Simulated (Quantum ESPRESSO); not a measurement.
# Angle-resolved view of monolayer Al2ZnS4

Aim: the bands that angle-resolved photoemission would see on monolayer Al2ZnS4, and the vacuum level.

Program: Quantum ESPRESSO 7.5. Level of theory: DFT, PBEsol, plane waves, ultrasoft GBRV pseudopotentials, scalar-relativistic. Results are calculated unless marked as measured.

## (1) The starting structure

Symmetry: P6_3mc, No. 186, hexagonal system. Conventional cell: a = 3.696 Å, b = 3.696 Å, c = 23.806 Å, α = 90.00°, β = 90.00°, γ = 120.00°. Zn has 4 S at 2.26 to 2.57 Å nearest. Nearest to S lie 3 Zn at 2.26 Å. Nearest to S lie 3 Al at 2.42 Å and 1 Zn at 2.57 Å. S has 4 Al at 2.26 to 2.55 Å nearest. Nearest to S lie 3 Al at 2.31 Å. Nearest to Al lie 4 S at 2.26 to 2.31 Å. Farther neighbours and most contacts between anions are not listed.

Coordinates:

```cif
data_structure
_symmetry_space_group_name_H-M 'P6_3mc'
_symmetry_Int_Tables_number 186
_cell_length_a 3.6961
_cell_length_b 3.6961
_cell_length_c 23.8058
_cell_angle_alpha 90.000
_cell_angle_beta 90.000
_cell_angle_gamma 120.000
_cell_volume 281.65
loop_
_atom_site_label
_atom_site_type_symbol
_atom_site_symmetry_multiplicity
_atom_site_Wyckoff_symbol
_atom_site_fract_x
_atom_site_fract_y
_atom_site_fract_z
_atom_site_occupancy
Zn1 Zn 2 a 0.00000 0.00000 0.09208 1
S1 S 2 b 0.66667 0.33333 0.06141 1
S2 S 2 a 0.00000 0.00000 0.20024 1
S3 S 2 b 0.33333 0.66667 0.30691 1
S4 S 2 a 0.00000 0.00000 0.43879 1
Al1 Al 2 b 0.33333 0.66667 0.40196 1
Al2 Al 2 b 0.66667 0.33333 0.24811 1
```

## (2) The crystal that the slab is cut from

The crystal itself, as given and without relaxation, is the reference for what the surface changes.

The input, scf.in:

```
&control
  calculation = 'scf'
  prefix = 'pes'
  outdir = './tmp'
  pseudo_dir = './pp'
  tprnfor = .true.
  tstress = .true.
/
&system
  ibrav = 0
  nat = 14
  ntyp = 3
  ecutwfc = 40.0
  ecutrho = 200.0
  occupations = 'smearing'
  nbnd = 54
  smearing = 'fd'
  degauss = 0.00147
/
&electrons
  conv_thr = 8.4e-08
  mixing_beta = 0.5
  electron_maxstep = 120
/
ATOMIC_SPECIES
Zn 65.3800 zn_pbesol_v1.uspp.F.UPF
S 32.0600 s_pbesol_v1.4.uspp.F.UPF
Al 26.9815 al_pbesol_v1.uspp.F.UPF
CELL_PARAMETERS angstrom
 3.696130227 0.000000000 0.000000000
 -1.848065113 3.200942672 0.000000000
 0.000000000 0.000000000 23.805818000
ATOMIC_POSITIONS crystal
Zn 0.000000000 0.000000000 0.092083000
Zn 0.000000000 0.000000000 0.592083000
S 0.666666667 0.333333333 0.061414000
S 0.333333333 0.666666667 0.561414000
S 0.000000000 0.000000000 0.200242000
S 0.000000000 0.000000000 0.700242000
S 0.333333333 0.666666667 0.306906000
S 0.666666667 0.333333333 0.806906000
S 0.000000000 0.000000000 0.438791000
S 0.000000000 0.000000000 0.938791000
Al 0.333333333 0.666666667 0.401956000
Al 0.666666667 0.333333333 0.901956000
Al 0.666666667 0.333333333 0.248109000
Al 0.333333333 0.666666667 0.748109000
K_POINTS automatic
6 6 1 0 0 0
```

On the command line:

```console
> OMP_NUM_THREADS=1 mpirun -n 4 pw.x -nk 4 -in scf.in > scf.out
```

The program printed:

```text
Program PWSCF v.7.5 starts

     This program is part of the open-source Quantum ESPRESSO suite
     for quantum simulation of materials; please cite
         "P. Giannozzi et al., J. Phys.:Condens. Matter 21 395502 (2009);
         "P. Giannozzi et al., J. Phys.:Condens. Matter 29 465901 (2017);
         "P. Giannozzi et al., J. Chem. Phys. 152 154105 (2020);
          URL
     in publications or presentations arising from this work. More details at

     Parallel version (MPI & OpenMP), running on       4 processor cores
     Number of MPI processes:                 4
     Threads/MPI process:                     1

     MPI processes distributed on     1 nodes
     119482 MiB available memory on the printing compute node when the environment starts

     Current dimensions of program PWSCF are:
     Max number of different atomic species (ntypx) = 10
     Max number of k-points (npk) =  40000
     Max angular momentum in pseudopotentials (lmaxx) =  4
     Message from routine setup:
     using ibrav=0 with symmetry is DISCOURAGED, use correct ibrav instead

     K-points division:     npool     =       4
     Subspace diagonalization in iterative solution of the eigenvalue problem:
     a serial algorithm will be used

     G-vector sticks info
     --------------------
     sticks:   dense  smooth     PW     G-vecs:    dense   smooth      PW
     Sum         673     547    163                90803    64903   10749

     Using Slab Decomposition

     bravais-lattice index     =            0
     lattice parameter (alat)  =       6.9847  a.u.
     unit-cell volume          =    1900.6619 (a.u.)^3
     number of atoms/cell      =           14
     number of atomic types    =            3
     number of electrons       =       100.00
     number of Kohn-Sham states=           54
     kinetic-energy cutoff     =      40.0000  Ry
     charge density cutoff     =     200.0000  Ry
     scf convergence threshold =      8.4E-08
     mixing beta               =       0.5000
     number of iterations used =            8  plain     mixing
     Exchange-correlation= SLA  PW   PSX  PSC
                           (   1   4  10   8   0   0   0)

     celldm(1)=   6.984674  celldm(2)=   0.000000  celldm(3)=   0.000000
     celldm(4)=   0.000000  celldm(5)=   0.000000  celldm(6)=   0.000000

     crystal axes: (cart. coord. in units of alat)
               a(1) = (   1.000000   0.000000   0.000000 )
               a(2) = (  -0.500000   0.866025   0.000000 )
               a(3) = (   0.000000   0.000000   6.440741 )

     reciprocal axes: (cart. coord. in units 2 pi/alat)
               b(1) = (  1.000000  0.577350 -0.000000 )
               b(2) = (  0.000000  1.154701  0.000000 )
               b(3) = (  0.000000 -0.000000  0.155262 )

     PseudoPot. # 1 for Zn read from file:
     ./pp/zn_pbesol_v1.uspp.F.UPF
     Pseudo is Ultrasoft, Zval = 20.0
     Generated by new atomic code, or converted to UPF format
     Using radial grid of  943 points,  6 beta functions with:
                l(1) =   0
                l(2) =   0
                l(3) =   1
                l(4) =   1
                l(5) =   2
                l(6) =   2
     Q(r) pseudized with  8 coefficients,  rinner =    1.100   1.100   1.100
                                                       1.100   1.100

     PseudoPot. # 2 for S  read from file:
     ./pp/s_pbesol_v1.4.uspp.F.UPF
     Pseudo is Ultrasoft + core correction, Zval =  6.0
     Generated by new atomic code, or converted to UPF format
     Using radial grid of  907 points,  6 beta functions with:
                l(1) =   0
                l(2) =   0
                l(3) =   1
                l(4) =   1
                l(5) =   2
                l(6) =   2
     Q(r) pseudized with  8 coefficients,  rinner =    1.300   1.300   1.300
                                                       1.300   1.300

     PseudoPot. # 3 for Al read from file:
     ./pp/al_pbesol_v1.uspp.F.UPF
     Pseudo is Ultrasoft + core correction, Zval =  3.0
     Generated by new atomic code, or converted to UPF format
     Using radial grid of  893 points,  3 beta functions with:
                l(1) =   0
                l(2) =   1
                l(3) =   2
     Q(r) pseudized with  8 coefficients,  rinner =    0.900   0.900   0.900
                                                       0.900   0.900

     atomic species   valence    mass     pseudopotential
     Zn               20.00    65.38000     Zn( 1.00)
     S                 6.00    32.06000     S ( 1.00)
     Al                3.00    26.98150     Al( 1.00)

     12 Sym. Ops. (no inversion) found ( 6 have fractional translation)

   Cartesian axes

     site n.     atom                  positions (alat units)
         1        Zn     tau(   1) = (   0.0000000   0.0000000   0.5930828  )
         2        Zn     tau(   2) = (   0.0000000   0.0000000   3.8134533  )
         3        S      tau(   3) = (   0.5000000   0.2886751   0.3955517  )
         4        S      tau(   4) = (  -0.0000000   0.5773503   3.6159222  )
         5        S      tau(   5) = (   0.0000000   0.0000000   1.2897069  )
         6        S      tau(   6) = (   0.0000000   0.0000000   4.5100775  )
         7        S      tau(   7) = (  -0.0000000   0.5773503   1.9767021  )
         8        S      tau(   8) = (   0.5000000   0.2886751   5.1970727  )
         9        S      tau(   9) = (   0.0000000   0.0000000   2.8261392  )
        10        S      tau(  10) = (   0.0000000   0.0000000   6.0465098  )
        11        Al     tau(  11) = (  -0.0000000   0.5773503   2.5888945  )
        12        Al     tau(  12) = (   0.5000000   0.2886751   5.8092651  )
        13        Al     tau(  13) = (   0.5000000   0.2886751   1.5980058  )
        14        Al     tau(  14) = (  -0.0000000   0.5773503   4.8183764  )

     number of k points=     7  Fermi-Dirac smearing, width (Ry)=  0.0015
                       cart. coord. in units 2pi/alat
        k(    1) = (   0.0000000   0.0000000   0.0000000), wk =   0.0555556
        k(    2) = (   0.0000000   0.1924501   0.0000000), wk =   0.3333333
        k(    3) = (   0.0000000   0.3849002   0.0000000), wk =   0.3333333
        k(    4) = (   0.0000000  -0.5773503   0.0000000), wk =   0.1666667
        k(    5) = (   0.1666667   0.2886751   0.0000000), wk =   0.3333333
        k(    6) = (   0.1666667   0.4811252   0.0000000), wk =   0.6666667
        k(    7) = (   0.3333333   0.5773503   0.0000000), wk =   0.1111111

     Dense  grid:    90803 G-vectors     FFT dimensions: (  32,  32, 216)

[...]
estimated scf accuracy    <       0.00243937 Ry

     iteration #  6     ecut=    40.00 Ry     beta= 0.50
     Davidson diagonalization with overlap
     ethr =  2.44E-06,  avg # of iterations =  6.4

     total cpu time spent up to now is       16.6 secs

     total energy              =   -1142.16946095 Ry
     estimated scf accuracy    <       0.00185399 Ry

     iteration #  7     ecut=    40.00 Ry     beta= 0.50
     Davidson diagonalization with overlap
     ethr =  1.85E-06,  avg # of iterations =  4.1

     total cpu time spent up to now is       18.7 secs

     total energy              =   -1142.16959538 Ry
     estimated scf accuracy    <       0.00026254 Ry

     iteration #  8     ecut=    40.00 Ry     beta= 0.50
     Davidson diagonalization with overlap
     ethr =  2.63E-07,  avg # of iterations =  3.9

     total cpu time spent up to now is       20.7 secs

     total energy              =   -1142.16963645 Ry
     estimated scf accuracy    <       0.00001625 Ry

     iteration #  9     ecut=    40.00 Ry     beta= 0.50
     Davidson diagonalization with overlap
     ethr =  1.62E-08,  avg # of iterations =  5.0

     total cpu time spent up to now is       23.7 secs

     total energy              =   -1142.16964777 Ry
     estimated scf accuracy    <       0.00000784 Ry

     iteration # 10     ecut=    40.00 Ry     beta= 0.50
     Davidson diagonalization with overlap
     ethr =  7.84E-09,  avg # of iterations =  3.0

     total cpu time spent up to now is       25.7 secs

     total energy              =   -1142.16964941 Ry
     estimated scf accuracy    <       0.00000019 Ry

     iteration # 11     ecut=    40.00 Ry     beta= 0.50
     Davidson diagonalization with overlap
     ethr =  1.89E-10,  avg # of iterations =  5.7

     total cpu time spent up to now is       28.9 secs

     total energy              =   -1142.16964949 Ry
     estimated scf accuracy    <       0.00000023 Ry

     iteration # 12     ecut=    40.00 Ry     beta= 0.50
     Davidson diagonalization with overlap
     ethr =  1.89E-10,  avg # of iterations =  3.1

     total cpu time spent up to now is       31.0 secs

     End of self-consistent calculation

          k = 0.0000 0.0000 0.0000 (  8029 PWs)   bands (ev):

  -118.0799-118.0799 -72.4462 -72.4462 -72.3890 -72.3890 -72.3890 -72.3890
    -8.9158  -8.9117  -8.4043  -8.3942  -6.9797  -6.9584  -6.0006  -5.9803
    -0.7453  -0.7247   0.1119   0.1119   0.1119   0.1119   0.3384   0.5353
     0.6230   0.6230   0.6230   0.6230   1.3173   2.0028   2.6731   2.6731
     2.6734   2.6734   2.6967   3.5420   3.7845   3.7845   3.7863   3.7863
     4.1967   4.1967   4.1983   4.1983   4.9017   5.5186   6.6357   6.6357
     6.6359   6.6359   7.2119   7.5218   8.3051   8.3262

          k = 0.0000 0.1925 0.0000 (  8046 PWs)   bands (ev):

  -118.0799-118.0799 -72.4462 -72.4462 -72.3890 -72.3890 -72.3890 -72.3890
    -8.6857  -8.6822  -8.1805  -8.1718  -6.8580  -6.8421  -5.8154  -5.8014
    -0.6391  -0.6320   0.1102   0.1123   0.1679   0.1679   0.3731   0.5014
     0.5844   0.6087   0.6256   0.6256   1.2944   1.3925   1.5038   1.8509
     2.3118   2.3752   2.3762   2.5334   3.0064   3.2513   3.2526   3.2559
     3.5052   3.6169   4.3000   4.3040   5.1251   5.1632   5.4066   5.5516
     6.2319   6.2343   8.1329   8.2069   8.6010   8.6520

          k = 0.0000 0.3849 0.0000 (  8122 PWs)   bands (ev):

  -118.0799-118.0799 -72.4462 -72.4462 -72.3891 -72.3891 -72.3890 -72.3890
    -8.1210  -8.1192  -7.6323  -7.6278  -6.6480  -6.6431  -5.4018  -5.3994
    -0.9967  -0.9842  -0.2249  -0.2023   0.1699   0.1793   0.2734   0.2734
     0.3683   0.4166   0.5219   0.5742   0.6506   0.6507   0.8643   1.0135
     1.6162   1.7683   1.8888   1.8913   2.5133   2.5692   2.6362   2.6423
     2.9042   3.0860   3.8031   3.8936   4.1331   4.1432   5.3095   5.3907
     5.5455   5.5550   7.4172   7.5130   7.7925   7.8007

          k = 0.0000-0.5774 0.0000 (  8152 PWs)   bands (ev):

  -118.0799-118.0799 -72.4462 -72.4462 -72.3891 -72.3891 -72.3890 -72.3890
    -7.7466  -7.7462  -7.2500  -7.2491  -6.6251  -6.6246  -5.1700  -5.1696
[...]
5.2535   5.3322   7.0216   7.1722   7.3930   7.4006

          k = 0.1667 0.2887 0.0000 (  8131 PWs)   bands (ev):

  -118.0799-118.0799 -72.4462 -72.4462 -72.3890 -72.3890 -72.3890 -72.3890
[...]
5.4970   5.5487   8.4246   8.4638   9.0041   9.0663

          k = 0.1667 0.4811 0.0000 (  8143 PWs)   bands (ev):

  -118.0799-118.0799 -72.4462 -72.4462 -72.3891 -72.3891 -72.3890 -72.3890
[...]
0.3621   0.3995   0.5621   0.5808   0.6793   0.7150   0.7855   0.8821
     0.9377   0.9495   1.3597   1.4019   1.7572   2.0025   2.1835   2.5332
     2.7669   3.0051   3.2744   3.4382   3.8068   4.1201   4.4843   4.4986
     5.3696   5.4621   7.8315   7.9377   8.7128   8.7300

          k = 0.3333 0.5774 0.0000 (  8145 PWs)   bands (ev):

  -118.0799-118.0799 -72.4462 -72.4462 -72.3891 -72.3891 -72.3891 -72.3891
    -7.5674  -7.5674  -7.0838  -7.0838  -6.5607  -6.5607  -5.0615  -5.0615
    -1.2133  -1.2133  -0.7213  -0.7213   0.0720   0.0720   0.2768   0.2768
     0.3588   0.3720   0.5209   0.5209   0.5835   0.5835   0.6196   0.6196
     0.9136   0.9921   1.0481   1.0481   1.6288   2.0137   2.0548   2.0548
     2.5936   2.7975   2.7975   3.1742   3.6139   3.6139   4.0058   4.3525
     5.4160   5.4160   7.8873   7.8873   9.3172   9.3172

     the Fermi energy is     6.8316 ev

!    total energy              =   -1142.16964953 Ry
     estimated scf accuracy    <       0.00000003 Ry
     smearing contrib. (-TS)   =      -0.00000039 Ry
     internal energy E=F+TS    =   -1142.16964914 Ry

     The total energy is F=E-TS. E is the sum of the following terms:
     one-electron contribution =   -1333.39276863 Ry
     hartree contribution      =     702.07029780 Ry
     xc contribution           =    -167.45288909 Ry
     ewald contribution        =    -343.39428922 Ry

     convergence has been achieved in  12 iterations

     Forces acting on atoms (cartesian axes, Ry/au):

     atom    1 type  1   force =    -0.00000000   -0.00000000   -0.00442188
     atom    2 type  1   force =     0.00000000    0.00000000   -0.00442188
     atom    3 type  2   force =    -0.00000000   -0.00000000    0.00661526
     atom    4 type  2   force =    -0.00000000   -0.00000000    0.00661526
     atom    5 type  2   force =    -0.00000000    0.00000000    0.00282918
     atom    6 type  2   force =     0.00000000   -0.00000000    0.00282918
     atom    7 type  2   force =     0.00000000    0.00000000   -0.00030156
     atom    8 type  2   force =     0.00000000   -0.00000000   -0.00030156
     atom    9 type  2   force =    -0.00000000    0.00000000   -0.00188795
     atom   10 type  2   force =     0.00000000   -0.00000000   -0.00188795
     atom   11 type  3   force =    -0.00000000   -0.00000000   -0.00452246
     atom   12 type  3   force =     0.00000000    0.00000000   -0.00452246
     atom   13 type  3   force =     0.00000000    0.00000000    0.00168940
     atom   14 type  3   force =    -0.00000000   -0.00000000    0.00168940

     Total force =     0.014020     Total SCF correction =     0.000667

     Computing stress (Cartesian axis) and pressure

          total   stress  (Ry/bohr**3)                   (kbar)     P=      -27.98
  -0.00020075   0.00000000   0.00000000          -29.53        0.00        0.00
   0.00000000  -0.00020075   0.00000000            0.00      -29.53        0.00
   0.00000000   0.00000000  -0.00016904            0.00        0.00      -24.87

     XML data file, charge density, pseudopotentials, collected wavefunctions

     Called by init_run:

     Called by electrons:

     Called by c_bands:

     Called by *egterg:

     Called by h_psi:
                                        0.00s GPU  (     136 calls)

     General routines

     Parallel routines

=------------------------------------------------------------------------------=
   JOB DONE.
=------------------------------------------------------------------------------=
```

Wall time 34 s (4 MPI ranks of Arm Neoverse V2, shared host); 2.3 min of CPU time.

This step gave:

```
free energy       : -15540.0097 eV
Fermi energy      : 6.832 eV
pressure          : -2.798 GPa
gap on the k-mesh : 0.3857 eV
```

At this level the gap is 0.39 eV on the k-mesh of the self-consistent run, which can miss the band edges.

(Part 1 of 9 ends here.)

[Logs are printed without paths, hosts, clocks, repeated set-up lines and the standing remarks that a program may print on its own settings, such as how far it seeks lower states.]

[Hosts, paths, dates, database ids (printed as entryN), source tags and the programs' standing remarks are cut or masked in the printed files.]

[Maps of the electrostatic potential energy from the unnamed code leave out the sawtooth potential of an applied field or a dipole correction, so their vacuum need not be flat; work functions include it.]
